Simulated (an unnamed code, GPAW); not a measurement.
# MgBr2 (model structure): converging an optical spectrum

Aim: the cheapest settings that give the static response of MgBr2 (model structure) within 1 % of the best run. The cell is first relaxed with the unnamed code.

Program: GPAW 26.7.0. Level of theory: DFT, PBE, plane-wave PAW (GPAW data sets), scalar-relativistic, RPA, optical limit. Results are calculated unless marked as measured.

### 1. The starting structure

The cell holds 3 atoms: 2 Br and 1 Mg. Cell: a = 3.893 Å, b = 3.893 Å, c = 29.846 Å, α = 90.0°, β = 90.0°, γ = 60.0°. All Mn replaced by Mg in a single layer of MnBr2. Vacuum lies along c. The height across the vacuum is the one that the program set for its solve, not the one typed.

### 2. Relaxation

The structure was built or cut out here, so it is relaxed before any spectrum is computed.

The input, input.yaml:

```yaml
crystal:
  lattice:
    - [3.8929017874, 2.9e-09, 0.0]
    - [1.9464508912, 3.3713518437, 0.0]
    - [0.0, 0.0, 19.00877751]
  atoms:
    - { symbol: Br, position: [0.6666666667, 0.6666666667, 0.42048234] }
    - { symbol: Br, position: [0.3333333333, 0.3333333333, 0.57951766] }
    - { symbol: Mg, position: [0.0, 0.0, 0.5] }
  periodic: [true, true, false]
kpoints:
  mp_grid: { grid: [7, 7, 1] }
scf:
  occupations: { method: fermi_dirac, width: 0.05 }
hamiltonian:
  xc: pbe
output:
  forces: true
  stress: true
relax:
  f_tol: 0.02
  max_steps: 50
  cell: {}
```

Run with:

```console
dft run input.yaml --threads 1 --pin off --max-ram 5120MiB --backend cpu --events-out ev --progress --plain --runs-dir out
```

Numbers of over 12 decimals in the logs are rounded to 6 here.

The program printed:

```text
[...]
F+E_penalty+E_count = -7494.68645096 eV   max|allowed force component| = 2.016e-3 eV/Å   (the final SCF, on the basis selected at the relaxed cell)
  cell:  # Å, volume = 389.9590 Å³
    - [3.884187, 2.8868982601188226e-9, 0]
    - [1.942093, 3.363804, 0]
    - [0, 0, 29.846134]
  atoms:
    - { symbol: Br, position: [0.666667, 0.666667, 0.267956] }
    - { symbol: Br, position: [0.333333, 0.333333, 0.368936] }
    - { symbol: Mg, position: [0, 0, 0.318446] }
[key lines of the parts left out:]
SCF converged after 6 iterations
Free energy (F): -7494.686451 eV
Fermi energy:    -5.002847 eV
P = ½ c Tr σ = -0.0255 N/m
```

Wall time 14 s (1 thread of Arm Neoverse V1, shared host); peak memory 0.46 GiB.

The relaxation ends with a largest force component of 0.0020 eV/Å.

### 3. Ground state

The self-consistent density comes first; it also tells whether there is a gap, which decides the occupations and the need for a Drude term.

The cell differs from the one that the last finished run ended in (c 29.846 → 19.009 Å).

The input, gs.py:

```python
from ase import Atoms
from ase.dft.bandgap import bandgap
from gpaw import GPAW, PW, FermiDirac

atoms = Atoms(['Br', 'Br', 'Mg'],
              cell=[[3.884186677604, 0.000000002893, 0.000000000000],
                    [1.942093336296, 3.363804337293, 0.000000000000],
                    [0.000000000000, 0.000000000000, 19.008777510000]],
              scaled_positions=[[0.666666666667, 0.666666666667, 0.420724034500],
                                [0.333333333333, 0.333333333333, 0.579275965500],
                                [1.000000000000, 0.000000000000, 0.500000000000]],
              pbc=[True, True, False])
atoms.calc = GPAW(mode=PW(500), xc='PBE', kpts={'size': (7, 7, 1), 'gamma': True},
                  occupations=FermiDirac(0.05), maxiter=150, txt='gs.txt')
print('energy (eV)', atoms.get_potential_energy())
print('Fermi level (eV)', atoms.calc.get_fermi_level())
print('valence electrons', atoms.calc.get_number_of_electrons())
print('gap (eV)', bandgap(atoms.calc, output=None)[0])
print('direct gap (eV)', bandgap(atoms.calc, direct=True, output=None)[0])
atoms.calc.write('gs.gpw')
```

Run with:

```console
OMP_NUM_THREADS=1 python gs.py
```

The program printed:

```text
__  _  _
 | _ |_)|_||  |
 |__||  | ||/\| - 26.7.0

Versions:
  Python: 3.12.14
  ASE:    3.29.0
  Numpy:  2.5.5
  Scipy:  1.18.1
  Libxc:  7.0.0

Input parameters:
  mode=PW(ecut=500.0),
  kpts=MonkhorstPack(size=(7, 7, 1), gamma=True),
  maxiter=150,
  occupations=Occupations(name='fermi-dirac', width=0.05, fixmagmom=False),
  xc=XC(name='PBE')

Diagonalizing LCAO Hamiltonian
Converting LCAO to pw mode

        Br

[...]
|          5 |       -17.673 |     2.000 |
[...]
|         14 |         2.445 |     0.000 |
|         15 |         2.450 |     0.000 |

Gap: 4.774 eV
Transition (v -> c):
  (s=0, k=0, n=11, [0.00, 0.00, 0.00]) -> (s=0, k=0, n=12, [0.00, 0.00, 0.00])
No difference between direct/indirect transitions
vacuum-level: 2.710  # V

--- standard output ---
energy (eV) -9.381190
Fermi level (eV) -2.241050
valence electrons 24.0
gap (eV) 4.773725
direct gap (eV) 4.773725
[key lines of the parts left out:]
Converged in 17 steps
Free energy:      -9.381190
dipole moment: (2.788532, -4.829900, -0.000029)  # |e|*Ang
```

There is a gap, 4.77 eV on this mesh (points off the mesh can give less), so no carriers' term is needed.

### 4. Bands for the response

At the fixed density, many empty bands are solved on the mesh of the response, since the spectrum sums over them.

The input, nscf.py:

```python
from ase.dft.bandgap import bandgap
from gpaw import GPAW, FermiDirac

calc = GPAW('gs.gpw').fixed_density(kpts={'size': (17, 17, 1), 'gamma': True}, nbands=67, convergence={'bands': 61},
                                    occupations=FermiDirac(0.001), txt='nscf.txt')
print('gap (eV)', bandgap(calc, output=None)[0])
print('direct gap (eV)', bandgap(calc, direct=True, output=None)[0])
print('top band over the Fermi level (eV)', min(calc.get_eigenvalues(kpt=k)[60] for k in range(len(calc.get_ibz_k_points()))) - calc.get_fermi_level())
calc.write('full.gpw', mode='all')
```

Run with:

```console
OMP_NUM_THREADS=1 python nscf.py
```

The program printed:

```text
Diagonalizing LCAO Hamiltonian
Converting LCAO to pw mode
convergence criteria:
- Maximum integral of absolute [eigenst]ate change: 4e-08 eV^2 / valence electron
maximum number of iterations: 150

SCF iterations
|iter     |      energy | eigst |  dens |
|iter:   1||             | +3.76 |       |
|iter:   2||             | +2.44 |       |
|iter:   3||             | +1.50 |       |
[...]
|iter:  16||             | -6.84 |       |
|iter:  17||             | -7.17 |       |
|iter:  18||             | -7.43c|       |
SCF steps: 18
  __  _  _
 | _ |_)|_||  |
 |__||  | ||/\| - 26.7.0

Versions:
  Python: 3.12.14
  ASE:    3.29.0
  Numpy:  2.5.5
  Scipy:  1.18.1
  Libxc:  7.0.0

Input parameters:
  mode=PW(ecut=500.0),
  convergence={'bands': 61},
  gpts=array([ 21,  21, 100]),
  kpts=MonkhorstPack(size=(17, 17, 1), gamma=True),
  maxiter=150,
  nbands=67,
  occupations=Occupations(name='fermi-dirac', width=0.001, fixmagmom=False),
  parallel={},
  xc=XC(name='PBE')

--- standard output ---
gap (eV) 4.773725
direct gap (eV) 4.773725
top band over the Fermi level (eV) 20.103572
```

### 5. Dielectric function, RPA

Local fields let the induced charge screen the field inside the cell, which as a rule lowers ε, most along directions where the density is uneven.

The input, df.py:

```python
from gpaw.response.df import DielectricFunction

df = DielectricFunction('full.gpw', frequencies={'type': 'nonlinear', 'domega0': 0.03, 'omega2': 8},
                        ecut=60,
                        eta=0.15,
                        nbands=61,
                        truncation='2D',
                        txt='df.txt')
for direction in ['x']:
    df.get_polarizability(xc='RPA', direction=direction, filename=f'df_{direction}.csv')
```

Run with:

```console
OMP_NUM_THREADS=1 python df.py
```

The program printed:

```text
Using integrator: PointIntegrator
NonLinearFrequencyDescriptor(from 0.000 to 99.342 eV, 540 points)
Nonperiodic BCs:  [False False  True]
Using integrator: PointIntegrator
NonLinearFrequencyDescriptor(from 0.000 to 99.342 eV, 540 points)
Nonperiodic BCs:  [False False  True]

Calculating chi0 body with:
    Ground state adapter containing:
    Number of spins: 1
    Number of kpoints: 289
    Number of irreducible kpoints: 33
    Number of completely occupied states: 12
    Number of partially occupied states: 12

    Linear response parametrization:
    q_c: [0.0, 0.0, 0.0]
[...]
Calculating chi0 optical extensions with:
    Ground state adapter containing:
    Number of spins: 1
    Number of kpoints: 289
    Number of irreducible kpoints: 33
    Number of completely occupied states: 12
    Number of partially occupied states: 12

    Linear response parametrization:
    Number of frequency points: 540
    Planewave cutoff: 60.0
    Number of bands: 61
    Number of planewaves: 283
    Broadening (eta): 0.15
Integrating chi0 head and wings.

Symmetries of q_c:
    Direct symmetries (Uq -> q): 12
    Indirect symmetries (TUq -> q): 0
In total 12 allowed symmetries.

33 groups of equivalent kpoints. 88.581315% reduction.

Integral kind: spectral function wings
```

The absorbance of the free sheet, E ∥ x has structure finer than the step of the table below, so its rows give means over 0.5 eV, whole bins alone (the curve runs from 0 to 15.0 eV). Peaks (eV: height): 7.27: 12.3, 10.24: 12.1, 13.25: 6.79.

Values under the direct gap are tails of Lorentzian lines. The absorbance of the free sheet, E ∥ x by photon energy; means over each step:

photon energy (eV), absorbance of the free sheet, E ∥ x (%) and a bar:
```
      0.5        0.0 
      1.0        0.0 
      1.5        0.0 
      2.0        0.0 
      2.5        0.0 
      3.0        0.0 
      3.5        0.1 
      4.0        0.1 
      4.5        0.5 #
      5.0        1.8 #####
      5.5        2.3 ######
      6.0        2.9 ########
      6.5        6.0 ################
      7.0       10.4 ############################
      7.5       10.7 #############################
      8.0        8.5 #######################
      8.5        8.6 #######################
      9.0        9.1 ########################
      9.5        8.8 ########################
     10.0       11.1 ##############################
     10.5       10.8 #############################
     11.0        7.9 #####################
     11.5        7.1 ###################
     12.0        6.4 #################
     12.5        5.4 ###############
     13.0        6.4 #################
     13.5        6.3 #################
     14.0        5.0 #############
     14.5        3.8 ##########
```

### 6. K-mesh of the sum at mesh points

A plain sum over mesh points converges slowly, because sharp features of the joint density of states are sampled at few places.

df.py is that of step 5.

Each run of this series follows a band step on its own mesh, and only the first axis is run.

```csv
k-mesh of the sum at mesh points,static polarisability along x (Å),against the last (%),curve against the last (%)
7×7×1,1.105,+0.24,11.3
9×9×1,1.102,+0.02,6.4
12×12×1,1.102,+0.02,4.3
17×17×1,1.102,+0.00,0.0
```

The curve's departure is the area between Im ε of a run and of the last, over the area under the last, as far as both reach.

The absorbance of the free sheet has structure finer than the step of the table below, so its rows give means over 0.25 eV, whole bins alone (the curve runs from 0 to 15.0 eV). Peaks (eV: height): 7×7×1 7.153: 12.2, 7.966: 11.0, 8.578: 10.7, 10.235: 11.7, 13.254: 7.61; 12×12×1 7.267: 11.6, 10.306: 12.0, 13.169: 7.00; 17×17×1 7.267: 12.3, 10.235: 12.1, 13.254: 6.79.

The runs together. Table of absorbance of the free sheet by photon energy; means over each step:

```csv
photon energy (eV),7×7×1 (%),12×12×1 (%),17×17×1 (%)
0.50,8.2e-4,8.2e-4,8.2e-4
0.75,0.00186,0.00184,0.00184
1.00,0.00335,0.00332,0.00332
1.25,0.00535,0.00530,0.00530
1.50,0.00794,0.00785,0.00785
1.75,0.0112,0.0111,0.0111
2.00,0.0153,0.0151,0.0151
2.25,0.0204,0.0201,0.0201
2.50,0.0268,0.0264,0.0264
2.75,0.0350,0.0343,0.0343
3.00,0.0455,0.0445,0.0444
3.25,0.0594,0.0577,0.0577
3.50,0.0786,0.0757,0.0757
3.75,0.107,0.102,0.101
4.00,0.155,0.142,0.141
4.25,0.254,0.216,0.214
4.50,0.596,0.418,0.402
4.75,1.57,1.01,1.05
5.00,1.10,1.83,1.86
5.25,1.39,2.13,2.08
5.50,3.01,2.33,2.17
5.75,2.39,2.38,2.58
6.00,3.12,2.54,2.74
6.25,3.94,4.37,3.93
6.50,6.87,5.70,5.88
6.75,8.37,8.28,8.58
7.00,10.2,10.8,10.4
7.25,11.0,11.5,12.0
7.50,8.67,11.2,10.5
7.75,9.40,8.79,9.32
8.00,10.2,8.02,8.21
8.25,7.70,8.73,8.26
8.50,9.74,8.25,8.48
8.75,9.34,9.16,9.19
9.00,7.91,9.19,8.87
9.25,8.76,8.90,9.30
9.50,9.64,8.54,8.50
9.75,10.0,9.69,9.50
10.00,11.3,11.2,11.2
10.25,11.5,11.9,12.0
10.50,9.89,11.1,10.8
10.75,9.44,8.76,9.08
11.00,8.03,7.63,7.83
11.25,6.88,7.09,7.12
11.50,6.44,7.51,7.16
11.75,6.45,7.24,7.04
12.00,7.01,6.20,6.29
12.25,6.99,5.53,5.77
12.50,5.61,5.26,5.31
12.75,4.80,5.63,5.66
13.00,5.96,6.61,6.43
13.25,7.24,6.80,6.70
13.50,6.11,6.15,6.29
13.75,5.57,5.48,5.65
14.00,5.23,5.17,4.99
14.25,4.36,4.37,4.24
14.50,3.45,3.62,3.77
14.75,3.73,3.62,3.70
```

Even the cheapest run, 7×7×1, lies within 1 % of the last. The whole curve is within 5 % from 12×12×1 on.

### 7. Number of bands

Each empty band adds transitions at higher energy and a little to the static response.

df.py: that of step 6 with these lines changed.

```diff
@@ -5,3 +5,3 @@
                         eta=0.15,
-                        nbands=61,
+                        nbands=16,
                         truncation='2D',
```

The other runs of the series differ from it in this setting alone.

```csv
number of bands,static polarisability along x (Å),against the last (%)
16 bands,0.8528,-22.62
19 bands,0.9772,-11.34
27 bands,1.086,-1.44
41 bands,1.098,-0.38
61 bands,1.102,+0.00
```

The runs together. Table of absorbance of the free sheet by photon energy; read off at these points:

```csv
photon energy (eV),16 bands (%),27 bands (%),61 bands (%)
0.20,1.2e-4,1.3e-4,1.3e-4
0.40,4.9e-4,5.1e-4,5.1e-4
0.60,0.00111,0.00116,0.00116
0.80,0.00199,0.00209,0.00208
1.00,0.00316,0.00331,0.00330
1.20,0.00463,0.00486,0.00483
1.40,0.00646,0.00676,0.00673
1.60,0.00867,0.00906,0.00903
1.80,0.0113,0.0118,0.0118
2.00,0.0145,0.0151,0.0151
2.20,0.0183,0.0190,0.0190
2.40,0.0229,0.0237,0.0237
2.60,0.0284,0.0293,0.0293
2.80,0.0351,0.0361,0.0360
3.00,0.0432,0.0444,0.0443
3.20,0.0533,0.0546,0.0546
3.40,0.0662,0.0676,0.0675
3.60,0.0829,0.0844,0.0844
3.80,0.106,0.107,0.107
4.00,0.138,0.140,0.140
4.20,0.190,0.192,0.192
4.40,0.287,0.290,0.291
4.60,0.535,0.540,0.542
4.80,1.22,1.23,1.24
5.00,1.89,1.91,1.92
5.20,2.07,2.09,2.09
5.27,2.13,2.15,2.15
5.40,1.98,1.99,1.99
```

From 41 bands on, the result stays within 1 % of the last run.

### 8. Local-field cutoff

This series holds local fields. The dielectric matrix grows with this cutoff, and its cost grows faster.

df.py: that of step 7 with these lines changed.

```diff
@@ -3,5 +3,5 @@
 df = DielectricFunction('full.gpw', frequencies={'type': 'nonlinear', 'domega0': 0.03, 'omega2': 8},
-                        ecut=60,
+                        ecut=10,
                         eta=0.15,
-                        nbands=16,
+                        nbands=61,
                         truncation='2D',
```

The other runs of the series differ from it in this setting alone.

```csv
local-field cutoff,static polarisability along x (Å),against the last (%),main peak (eV),curve against the last (%)
10 eV,1.4,+27.93,9.81,36.5
20 eV,1.114,+1.76,10.26,4.8
40 eV,1.11,+1.39,7.24,4.2
60 eV,1.102,+0.68,7.27,1.4
100 eV,1.095,+0.00,10.26,0.0
```

The absorbance of the free sheet has structure finer than the step of the table below, so its rows give means over 0.5 eV, whole bins alone (the curve runs from 0 to 15.0 eV). Peaks (eV: height): 10 eV 7.21: 15.4, 9.82: 16.9; 40 eV 7.21: 12.2, 10.24: 12.1, 13.25: 6.86; 100 eV 7.27: 12.1, 10.24: 12.3, 13.25: 6.76.

The runs together. Table of absorbance of the free sheet by photon energy; means over each step:

```csv
photon energy (eV),10 eV (%),40 eV (%),100 eV (%)
0.5,0.00116,8.9e-4,8.6e-4
1.0,0.00453,0.00346,0.00332
1.5,0.0106,0.00814,0.00780
2.0,0.0203,0.0156,0.0150
2.5,0.0354,0.0274,0.0261
3.0,0.0593,0.0463,0.0439
3.5,0.100,0.0796,0.0749
4.0,0.185,0.152,0.141
4.5,0.552,0.492,0.443
5.0,2.03,1.90,1.70
5.5,2.68,2.45,2.20
6.0,3.74,3.13,2.79
6.5,8.86,6.42,5.81
7.0,14.1,10.8,10.2
7.5,13.1,10.2,10.6
8.0,12.0,8.05,8.51
8.5,13.3,8.35,8.70
9.0,14.3,8.83,9.16
9.5,14.7,8.67,8.87
10.0,15.6,11.1,11.2
10.5,10.4,10.8,10.9
11.0,7.71,7.91,7.93
11.5,7.56,7.16,7.16
12.0,6.56,6.36,6.36
12.5,6.24,5.43,5.40
13.0,6.14,6.45,6.32
13.5,4.55,6.31,6.28
14.0,3.56,4.95,5.02
14.5,3.24,3.79,3.85
```

From 60 eV on, the result stays within 1 % of the last run. The whole curve is within 5 % from 20 eV on.

### 9. Results

- k-mesh of the sum at mesh points: 7×7×1 (1.105 Å)
- number of bands: 41 bands (1.098 Å)
- local-field cutoff: 60 eV (1.102 Å)

Settings that hold the static response within 1 %: local-field cutoff: 60 eV; number of bands: 41 bands; k-mesh of the sum at mesh points: 7×7×1. The static response is most sensitive to the local-field cutoff, where the cheapest run is off by 27.9 %. For the whole curve within 5 %: k-mesh of the sum at mesh points: 12×12×1; local-field cutoff: 20 eV. Converging each setting alone doesn't prove that they hold together. Convergence concerns the numerics only. Excitons and phonon-assisted transitions are missing; PBE gaps are as a rule too small, which pulls the onset down and the polarisability up. The sum runs over mesh points, so small or evenly spaced maxima can still be ripples of the mesh. GPAW gives the polarisability directly, with the Coulomb interaction cut off across the sheet. The mesh misses the corner K of the hexagonal zone, so gaps read from it can be too wide where band edges lie there. Besides steps told in other documents, this task had 1 step that the program refused or didn't finish; those not told in a step above aren't shown.

[Machine, clock and banner lines and Python warnings are left out of the logs.]

[Logs are printed without paths, hosts, clocks, repeated set-up lines and the standing remarks that a program may print on its own settings, such as how far it seeks lower states.]

[Hosts, paths, dates, database ids (printed as entryN), source tags and the programs' standing remarks are cut or masked in the printed files.]
